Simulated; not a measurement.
# Bands by layer and vacuum level of monolayer HgBr2, part 2 of 3

How far below the vacuum do the levels of monolayer HgBr2 lie, and where along the normal do they sit? Spin–orbit coupling is left out of the bands unless a step names it.

DFT, r2SCAN, plane-wave PAW, default files, scalar-relativistic.

So far, gap on the k-mesh (eV): step 2 (the crystal that the slab is cut from) 2.04.

### 4. Bands by layer

The main run: bands along the zone's path, the projected DOS and the planar potential.

File input.yaml:

```yaml
crystal:
  lattice:
    - [7.1838422868, -3.0e-10, 0.0]
    - [-3.5919211432, 6.2213899173, 0.0]
    - [0.0, 0.0, 18.1686489108]
  atoms:
    - { symbol: Br, position: [-0.0004375929, 0.6659639281, 0.5849276432] }
    - { symbol: Br, position: [0.6664015211, 1.0004375929, 0.5849276432] }
    - { symbol: Br, position: [0.3340360719, 0.3335984789, 0.5849276432] }
    - { symbol: Hg, position: [0.6666666667, 0.3333333333, 0.4997144611] }
    - { symbol: Hg, position: [0.3333333333, 0.6666666667, 0.5000493738] }
    - { symbol: Hg, position: [0.0, 0.0, 0.5002010496] }
    - { symbol: Br, position: [1.0005240694, 0.3331256745, 0.4150494297] }
    - { symbol: Br, position: [0.6668743255, 0.6673983948, 0.4150494297] }
    - { symbol: Br, position: [0.3326016052, -0.0005240694, 0.4150494297] }
kpoints:
  mp_grid: { grid: [3, 3, 1] }
scf:
  occupations: { method: fermi_dirac, width: 0.02 }
  n_extra_bands: 17
hamiltonian:
  xc: r2scan
  pseudopotentials: { kind: paw }
output:
  forces: true
  write_potential: true
  volumetric_format: []
  efg: { contact_densities: true }
  dos:
    projected: true
    de: 0.05
    e_range: [-30, 12]
    method: { smearing: { sigma: 0.12, scheme: gaussian } }
  eigenstates:
    kpoints:
      - [0.33333333, 0.33333333, 0.0]
      - [0.31666667, 0.31666667, 0.0]
      - [0.3, 0.3, 0.0]
      - [0.28333333, 0.28333333, 0.0]
      - [0.26666667, 0.26666667, 0.0]
      - [0.25, 0.25, 0.0]
      # [... 40 more points ...]
      - [0.36666667, 0.26666667, 0.0]
      - [0.35, 0.3, 0.0]
    e_range: [-8.0, 6.0]
    unfold:
      supercell_matrix: [[1, 0, 0], [0, 1, 0], [0, 0, 1]]
      layers:
        axis: 3
        edges: [0.19489, 0.436337, 0.466965, 0.533012, 0.563194, 0.805086]
```

Started as:

```console
dft run input.yaml --threads 4 --pin off --max-ram 12288MiB --backend cpu --events-out ev --progress --plain --runs-dir out
```

Numbers of over 12 decimals in the logs are rounded to 6 here.

The log of the run:

```text
[...]
Crystal: 9 atoms, lattice volume = 812.020 Å³
Basis set: ecut = 500 eV, 20521 PW (Γ), exchange–correlation on 216×216×540 points (64 copies of the dense FFT grid, shifted against one another)
Bands: 68, of which v1, the nominal top of the filled ones, is band 51 counted from 1 (50 counted from 0)
Symmetry: 3 space group operations
[...]
k-points: 3 of 9 (time reversal used)
[...]
SCF iter   1: F=—  HF=-58245.235352 eV  |F-HF|=—  |Δ(HF+E_count)|=         —  Δρ=3.44e-3  dr2=1.04e-1  dr2_τ=1.21e-1  ethr=1.77e-3  ⟨swp⟩=10.0  Hψ=1068  notcnv=0  defer=12
[...]
SCF iter   8: F=-58245.254088 eV  HF=-58245.254088 eV  |F-HF|=8.60e-9  |Δ(HF+E_count)|=   1.59e-7  Δρ=7.47e-7  dr2=6.25e-9  dr2_τ=4.70e-10  ethr=9.80e-11  ⟨swp⟩=34.3  Hψ=1962  notcnv=0
SCF 1 converged in 8 iterations: F = -58245.254088 eV  dr2 = 6.25e-9
[...]
SCF converged after 8 iterations
Free energy (F): -58245.254088 eV
[...]
Internal energy: -58245.254088 eV  (E = F + TS)
E sigma→0 (E₀):  -58245.254088 eV
Fermi energy:    -2.314771 eV
[...]
--- Forces (eV/Å), atoms counted from 1 ---
  atom   1  Br     0.00041743     0.00815813     0.01437592
  atom   2  Br     0.00685643    -0.00444057     0.01437592
  atom   3  Br    -0.00727386    -0.00371756     0.01437592
  atom   4  Hg    -0.00000000    -0.00000000    -0.00563346
  atom   5  Hg     0.00000000    -0.00000000     0.00102136
  atom   6  Hg     0.00000000     0.00000000     0.00453105
  atom   7  Br    -0.00920712     0.00205034    -0.01438873
  atom   8  Br     0.00282791    -0.00899877    -0.01438873
  atom   9  Br     0.00637921     0.00694842    -0.01438873
  max |Σ_I F_I| component: 1.19e-4 eV/Å
[...]
atom   1  Br V_zz =    -8.329573   η = 0.0082   by run symmetry: allowed
            electrostatic potential = -4898.727515 V   contact ρ = 293005.783965 e/Å³
  atom   2  Br V_zz =    -8.329573   η = 0.0082   by run symmetry: allowed
            electrostatic potential = -4898.727515 V   contact ρ = 293005.783966 e/Å³
  atom   3  Br V_zz =    -8.329573   η = 0.0082   by run symmetry: allowed
            electrostatic potential = -4898.727515 V   contact ρ = 293005.783964 e/Å³
  atom   4  Hg V_zz =    +3.840050   η = 0.0000   by run symmetry: allowed
            electrostatic potential = -16777.122177 V   contact ρ = 14122745.346199 e/Å³
  atom   5  Hg V_zz =    +3.835650   η = 0.0000   by run symmetry: allowed
            electrostatic potential = -16777.122970 V   contact ρ = 14122745.322978 e/Å³
  atom   6  Hg V_zz =    +3.838581   η = 0.0000   by run symmetry: allowed
            electrostatic potential = -16777.122450 V   contact ρ = 14122745.338518 e/Å³
  atom   7  Br V_zz =    -8.329681   η = 0.0080   by run symmetry: allowed
            electrostatic potential = -4898.727388 V   contact ρ = 293005.783968 e/Å³
  atom   8  Br V_zz =    -8.329681   η = 0.0080   by run symmetry: allowed
            electrostatic potential = -4898.727388 V   contact ρ = 293005.783963 e/Å³
  atom   9  Br V_zz =    -8.329681   η = 0.0080   by run symmetry: allowed
            electrostatic potential = -4898.727388 V   contact ρ = 293005.783967 e/Å³
--- Band table (eV) ---
  k-point 0: bands = [... 47 lower, -3.8962, -3.8962, -3.5596, -3.5596, -1.0851, -0.2708, -0.2693, 2.1140, ... 13 higher]
  k-point 1: bands = [... 47 lower, -3.7762, -3.7746, -3.7683, -3.7202, -0.6009, -0.5408, -0.3465, 3.1479, ... 13 higher]
  k-point 2: bands = [... 47 lower, -3.9144, -3.6368, -3.6365, -3.6364, -0.5480, -0.5471, -0.5454, 2.9986, ... 13 higher]
```

It took 2.4 min on 4 threads of Arm Neoverse V2, shared host; peak memory 3.9 GiB.

This step gave:

```yaml
free_energy: -58245.2541 eV
share_of_occupied_states_in_no_projected_shell: 0.0065 of the occupied states in the window
```

A(k,E), total over k along the path and E. Zero: valence-band maximum.

Values in eV⁻¹, 12 rows by 16 columns, each cell a mean:
```
 0.1  0.0  0.0  0.0  0.1  0.4  0.8  0.7  0.1  0.0  0.0  0.0  0.0  0.0  0.0  0.1
 0.1  0.1  0.1  0.1  0.1  0.1  0.1  0.1  0.1  0.1  0.1  0.1  0.1  0.1  0.1  0.1
 3.0  2.9  2.7  2.8  2.3  2.2  1.9  2.0  2.3  2.7  2.6  2.6  2.4  2.7  2.7  2.9
 0.1  0.1  0.1  0.1  0.4  0.9  0.9  1.0  0.7  0.2  0.1  0.2  0.2  0.2  0.2  0.1
 0.1  0.1  0.1  0.1  0.1  0.1  0.1  0.1  0.1  0.1  0.1  0.1  0.1  0.1  0.1  0.1
 4.7  4.7  5.1  4.1  3.8  4.0  4.5  4.3  3.9  4.3  4.0  3.9  5.0  4.3  4.2  4.6
 5.4  5.0  4.5  5.2  4.8  4.4  4.0  4.2  4.6  4.9  5.6  4.4  3.3  3.8  4.5  4.9
 4.5  4.6  4.7  4.8  5.1  5.6  5.2  5.5  5.1  4.6  3.9  4.8  5.0  5.2  5.0  4.6
 0.4  0.7  1.3  1.8  1.5  1.2  1.1  1.1  1.5  1.7  1.8  1.3  1.1  1.2  1.0  0.5
 2.6  3.0  2.5  2.2  2.1  1.9  2.1  1.9  1.9  2.3  2.1  2.7  3.1  3.3  3.2  2.6
 9.4  9.3  9.7 10.0  9.9  9.7 10.1  9.8  9.7 10.0  9.5  9.3  9.1  9.1  9.0  9.3
 4.6  4.7  4.7  5.3  5.0  4.2  4.2  4.1  4.5  5.3  4.9  5.0  4.9  4.8  4.7  4.6
```
Columns: k along the path (Å⁻¹) from 0 to 1.38; rows upwards: E (eV) from -6.46 to 5.71.

A(k,E), top over k along the path and E. Zero: valence-band maximum.

Values in eV⁻¹, 12 rows by 16 columns, each cell a mean:
```
0.01 0.01 0.01 0.01 0.02 0.12 0.26 0.21 0.03 0.01 0.01 0.01 0.01 0.01 0.01 0.01
0.01 0.01 0.02 0.02 0.02 0.02 0.02 0.02 0.02 0.02 0.02 0.02 0.02 0.02 0.02 0.01
0.71 0.68 0.63 0.68 0.56 0.55 0.48 0.52 0.56 0.65 0.63 0.62 0.56 0.63 0.64 0.67
0.04 0.04 0.03 0.04 0.10 0.20 0.19 0.21 0.16 0.05 0.04 0.04 0.05 0.04 0.04 0.04
0.03 0.03 0.03 0.03 0.03 0.03 0.03 0.03 0.03 0.03 0.03 0.03 0.03 0.03 0.03 0.03
1.56 1.53 1.65 1.30 1.23 1.30 1.44 1.40 1.27 1.40 1.28 1.26 1.60 1.41 1.38 1.54
1.74 1.62 1.47 1.72 1.58 1.48 1.37 1.42 1.53 1.63 1.85 1.45 1.11 1.24 1.44 1.58
1.44 1.45 1.50 1.50 1.59 1.76 1.62 1.72 1.62 1.44 1.23 1.53 1.57 1.65 1.60 1.47
0.11 0.18 0.36 0.47 0.37 0.27 0.24 0.24 0.34 0.45 0.47 0.39 0.32 0.36 0.28 0.12
0.54 0.61 0.51 0.42 0.42 0.37 0.41 0.39 0.37 0.45 0.42 0.55 0.62 0.67 0.64 0.53
0.33 0.31 0.32 0.33 0.31 0.30 0.32 0.31 0.30 0.32 0.30 0.29 0.29 0.29 0.30 0.32
0.19 0.20 0.20 0.23 0.22 0.18 0.18 0.18 0.20 0.23 0.21 0.22 0.21 0.21 0.20 0.19
```
Columns: k along the path (Å⁻¹) from 0 to 1.38; rows upwards: E (eV) from -6.46 to 5.71.

A(k,E), middle over k along the path and E. Zero: valence-band maximum.

Ten even steps from '0' (0.0 eV⁻¹) to '9' (11.1 eV⁻¹), each cell a mean:
```
000000000000000000000000000000
000000000000000000000000000000
000000000000000000000000000000
000000000000000000000000000000
100000000000000000000000000001
000000000000000000000000000000
000000000000000000000000000000
000000000000000000000000000000
000000000000000000000000000000
000000000000000000000000000000
111111000001111001100011100011
000000000000000000000000000000
100000000000000000000000000000
000000000000000000000011100000
000000000000000000000000000000
000000000000000000000000000000
000000000000000000000001111100
000000011000100001100000000000
000000000000000000000000000000
999999999999999999999999999999
666777887666766678777776666666
000000000000000000000000000000
```
Columns: k along the path (Å⁻¹) from 0 to 1.38; rows upwards: E (eV) from -6.46 to 5.71.

Peaks of A(k,E) at the labelled points: for each region the eleven nearest the zero at most, each over 6 % of that point's highest, and the highest may be left out; weight and spread sum the levels within three half widths or 0.3 eV, so near peaks share levels. Peaks of the spectral function, the first 40 of 96 rows:

```csv
point,weight on,E (eV),A (1/eV),weight near the peak,rms spread of levels (eV)
K,total,-5.56,25.06,9,0.12
K,total,-5.36,24.5,15,0.186
K,total,-5.22,28.56,9,0.084
K,total,-5.18,27.32,9,0.084
K,total,-3.68,18.71,3,0
K,total,-2.18,19.28,3,0
K,total,-1.38,24.06,6,0.045
K,total,-1.3,24.04,6,0.045
K,total,-0.36,19.83,6,0.139
K,total,-0.08,19.75,6,0.139
K,total,3,18.65,3,0.001
K,top,-5.64,1,0.396,0.125
K,top,-5.56,0.973,0.396,0.125
K,top,-5.36,1.17,0.521,0.165
K,top,-5.24,0.853,0.282,0.074
K,top,-3.68,3.966,0.638,0
K,top,-2.18,5.879,0.915,0
K,top,-1.38,8.183,2.022,0.045
K,top,-1.3,8.005,2.022,0.045
K,top,-0.36,5.489,1.913,0.138
K,top,-0.08,7.128,1.913,0.138
K,top,3,4.358,0.701,0.001
K,middle,-5.56,19.87,6.482,0.115
K,middle,-5.36,16.14,11.06,0.19
K,middle,-5.22,20.39,6.483,0.084
K,middle,-5.16,21.79,6.483,0.084
K,middle,-3.68,5.846,0.933,0
K,middle,-2.18,3.415,0.53,0
K,middle,-1.38,2.496,0.653,0.044
K,middle,-1.3,2.779,0.653,0.044
K,middle,-0.36,3.731,0.924,0.135
K,middle,-0.08,2.374,0.924,0.135
K,middle,3,5.514,0.887,0.001
Γ,total,-5.48,29.6,13,0.183
Γ,total,-5.24,37.82,13,0.129
Γ,total,-3.98,12.73,2,0.001
Γ,total,-3.2,6.536,1,0
Γ,total,-2.1,25.69,6,0.106
Γ,total,-1.88,13.99,6,0.106
Γ,total,-0.78,14.8,3,0.036
```

The DOS has structure finer than the step of the table below, so its rows give means over 1 eV, whole bins alone (the curve runs from -16.0 to 8.77 eV). Peaks (eV: height): total -13.8: 35.3, -5.2: 52.5, -1.3: 24.1, -0.2: 28.8; Br 4p -2.1: 13.9, -1.3: 23.0, -0.8: 8.16, -0.2: 26.2; Hg 5d -5.2: 50.3; Hg 6s -3.8: 5.03, 3.0: 8.71; Hg 6p* 6.7: 8.36, 8.0: 12.6, 8.5: 11.3.

* holds the states left over by the projection beside any projected weight of its own. The DOS by E, zero at the valence-band maximum; means over each step; values in states/eV/cell:

| E (eV) | total | Br 4p | Hg 5d | Hg 6s | Hg 6p* | Br 4s |
| --- | --- | --- | --- | --- | --- | --- |
| -15 | 0.00138 | 0 | 0 | 2.2e-4 | 0 | 0.00116 |
| -14 | 12.0 | 0.0358 | 0.184 | 0.343 | 0.00207 | 11.4 |
| -13 | 0.0415 | 5.5e-5 | 9.1e-4 | 5.5e-5 | 0 | 0.0404 |
| -12 | 0 | 0 | 0 | 0 | 0 | 0 |
| -11 | 0 | 0 | 0 | 0 | 0 | 0 |
| -10 | 0 | 0 | 0 | 0 | 0 | 0 |
| -9 | 0 | 0 | 0 | 0 | 0 | 0 |
| -8 | 0 | 0 | 0 | 0 | 0 | 0 |
| -7 | 0 | 0 | 0 | 0 | 0 | 0 |
| -6 | 9.66 | 0.965 | 8.59 | 0.0471 | 0.0151 | 0.0450 |
| -5 | 20.3 | 0.928 | 19.2 | 0.0978 | 0.0189 | 0.129 |
| -4 | 4.69 | 2.37 | 0.437 | 1.73 | 0.0249 | 0.126 |
| -3 | 2.42 | 1.75 | 0.119 | 0.418 | 0.0406 | 0.0950 |
| -2 | 7.70 | 7.23 | 0.239 | 0.00665 | 0.213 | 0.0142 |
| -1 | 10.1 | 9.61 | 0.243 | 0.00810 | 0.177 | 0.00984 |
| 0 | 11.1 | 10.1 | 0.981 | 0.00187 | 0.0365 | 0.0110 |
| 1 | 0 | 0 | 0 | 0 | 0 | 0 |
| 2 | 0.130 | 0.0476 | 7.2e-4 | 0.0694 | 0.00230 | 0.0103 |
| 3 | 5.86 | 2.43 | 0.0121 | 3.11 | 0.184 | 0.120 |
| 4 | 0.0140 | 0.00600 | 0 | 0.00759 | 3.3e-4 | 4.1e-5 |
| 5 | 0.0128 | 0 | 0 | 0 | 0.0128 | 0 |
| 6 | 0.643 | 0.00707 | 6.7e-5 | 0.00601 | 0.628 | 0.00133 |
| 7 | 5.38 | 0.0756 | 0.00120 | 0.0208 | 5.28 | 0.00576 |
| 8 | 8.58 | 0.0950 | 9.8e-4 | 0.0179 | 8.46 | 0.00334 |

This run's widths, added to any smearing of the DOS itself: Gaussian 0.6 eV, Lorentzian 0.2 eV plus 0.05 an eV of depth. The intensity by binding energy, zero at the valence-band maximum; values in % of the maximum within 13 eV:

```
binding energy (eV)  21.2 eV  40.8 eV  1486.7 eV  2150 eV  8047.8 eV
                 -1     3.46    0.522       1.06    0.976      0.885
                  0     69.1     6.83       17.8     16.0       13.7
                  1     65.6     4.28       15.1     13.4       11.1
                  2     56.2     4.15       13.4     11.9       10.1
                  3     17.6     3.25       6.20     5.84       6.06
                  4     23.0     8.60       12.0     11.7       13.0
                  5     71.2     71.8       71.7     71.7       71.8
                  6     41.7     40.2       40.5     40.5       40.5
                  7     4.82     4.42       4.57     4.56       4.62
                  8     1.82     1.58       1.72     1.72       1.81
                  9    0.988    0.820      0.997    0.996       1.13
                 10    0.630    0.512      0.766    0.768      0.975
                 11    0.441    0.367      0.806    0.812       1.19
                 12        -    0.320       1.34     1.36       2.28
                 13        -    0.546       5.10     5.19       9.32
                 14        -     1.08       13.4     13.7       25.0
                 15        -    0.300       2.87     2.92       5.27
                 16        -    0.148      0.888    0.902       1.57
```

Maxima picked by a test of local sharpness, so broad peaks and shoulders can be missing; peaks within 0.45 eV of a curve's cut are left out. Valence peaks, by row:

| photon energy (eV) | binding energy (eV) | height (% of the maximum within 13 eV) | main shell | its share (%) |
| --- | --- | --- | --- | --- |
| 21.2 | 5.355 | 100 | Hg 5d | 89.08 |
| 21.2 | 3.705 | 25.96 | Br 4p | 76.61 |
| 21.2 | 1.355 | 76.26 | Br 4p | 97.56 |
| 21.2 | 0.3052 | 94.17 | Br 4p | 94.53 |
| 40.8 | 5.355 | 100 | Hg 5d | 99.59 |
| 40.8 | 0.2552 | 8.956 | Hg 5d | 64.36 |
| 1487 | 13.81 | 14.27 | Br 4s | 94.5 |
| 1487 | 5.355 | 100 | Hg 5d | 97.33 |
| 1487 | 1.355 | 17.24 | Br 4p | 88.48 |
| 1487 | 0.3052 | 23.91 | Br 4p | 76.35 |
| 2150 | 13.81 | 14.54 | Br 4s | 94.55 |
| 2150 | 5.355 | 100 | Hg 5d | 97.6 |
| 2150 | 1.355 | 15.26 | Br 4p | 86.89 |
| 2150 | 0.3052 | 21.54 | Br 4p | 73.66 |
| 8048 | 13.81 | 26.49 | Br 4s | 96.28 |
| 8048 | 5.355 | 100 | Hg 5d | 97.51 |
| 8048 | 1.355 | 12.63 | Br 4p | 82.92 |
| 8048 | 0.3052 | 18.28 | Br 4p | 68.55 |

From the valence-band maximum. The planar mean, electrostatic potential by z:

```
z (Å)  planar mean, electrostatic potential (eV)
  0.0                                       7.38
  0.5                                       7.38
  1.0                                       7.38
  1.5                                       7.38
  2.0                                       7.38
  2.5                                       7.38
  3.0                                       7.38
  3.5                                       7.38
  4.0                                       7.38
  4.5                                       7.38
  5.0                                       7.37
  5.5                                       7.33
  6.0                                       7.11
  6.5                                       6.00
  7.0                                      0.433
  7.5                                      -4.91
  8.0                                      -2.90
  8.5                                      -2.09
  9.0                                      -4.62
  9.5                                      -3.30
 10.0                                      -1.59
 10.5                                      -5.03
 11.0                                      -2.11
 11.5                                       4.96
 12.0                                       6.91
 12.5                                       7.29
 13.0                                       7.36
 13.5                                       7.38
 14.0                                       7.38
 14.5                                       7.38
 15.0                                       7.38
 15.5                                       7.38
 16.0                                       7.38
 16.5                                       7.38
 17.0                                       7.38
 17.5                                       7.38
 18.0                                       7.38
```

Shapes are the site's partial DOS without matrix elements, which overweights lines from ligand s bands. The intensity by emission energy less the core level's binding energy, zero at the valence-band maximum; read off at these points; values in % of the unpolarised maximum:

```csv
emission energy less the core level's binding energy (eV),Br K-beta valence,"Br K-beta valence, E along x","Br K-beta valence, E along y","Br K-beta valence, E along z",Br L3-N1
-16.00,1.29,1.28,1.28,1.33,17.5
-15.50,1.41,1.38,1.38,1.45,27.5
-15.00,1.53,1.50,1.50,1.60,45.7
-14.50,1.67,1.63,1.63,1.76,73.9
-14.00,1.82,1.78,1.78,1.91,97.8
-13.50,1.97,1.93,1.93,2.05,92.1
-13.00,2.13,2.10,2.10,2.18,63.4
-12.50,2.31,2.30,2.30,2.33,38.1
-12.00,2.52,2.53,2.53,2.51,23.2
-11.50,2.79,2.81,2.81,2.75,15.2
-11.00,3.11,3.14,3.14,3.04,10.6
-10.50,3.50,3.54,3.54,3.40,7.81
-10.00,3.97,4.04,4.04,3.84,5.99
-9.50,4.57,4.66,4.66,4.39,4.75
-9.00,5.32,5.45,5.45,5.08,3.88
-8.50,6.30,6.47,6.47,5.96,3.26
-8.00,7.60,7.84,7.84,7.13,2.81
-7.50,9.37,9.71,9.71,8.70,2.52
-7.00,11.8,12.3,12.3,10.9,2.39
-6.50,15.1,15.8,15.8,13.8,2.51
-6.00,19.1,19.9,19.9,17.4,2.97
-5.50,23.3,24.3,24.3,21.4,3.45
-5.00,27.8,28.8,28.8,25.7,3.34
-4.50,33.2,34.3,34.3,31.0,3.13
-4.00,40.3,41.5,41.5,38.0,3.44
-3.50,49.0,50.1,50.1,46.8,3.57
-3.00,59.8,60.9,60.9,57.5,2.85
-2.50,73.0,74.1,74.1,70.6,1.99
-2.00,86.5,87.2,87.2,85.3,1.49
-1.50,96.6,95.7,95.7,98.3,1.22
-1.13,99.8,97.4,97.4,105,1.08
-1.00,99.9,97.0,97.0,106,1.04
-0.83,99.3,95.8,95.8,106,0.991
-0.50,95.1,90.8,90.8,104,0.914
0.00,81.3,77.3,77.3,89.4,0.781
0.50,62.3,59.4,59.4,68.1,0.640
1.00,44.6,42.7,42.7,48.4,0.542
```

(Part 2 of 3 ends here.)

[Logs are printed without paths, hosts, clocks, repeated set-up lines and the standing remarks that a program may print on its own settings, such as how far it seeks lower states.]

[Hosts, paths, dates, database ids (printed as entryN), source tags and the programs' standing remarks are cut or masked in the printed files.]

[Maps of the electrostatic potential energy from the program leave out the sawtooth potential of an applied field or a dipole correction, so their vacuum need not be flat; work functions include it.]
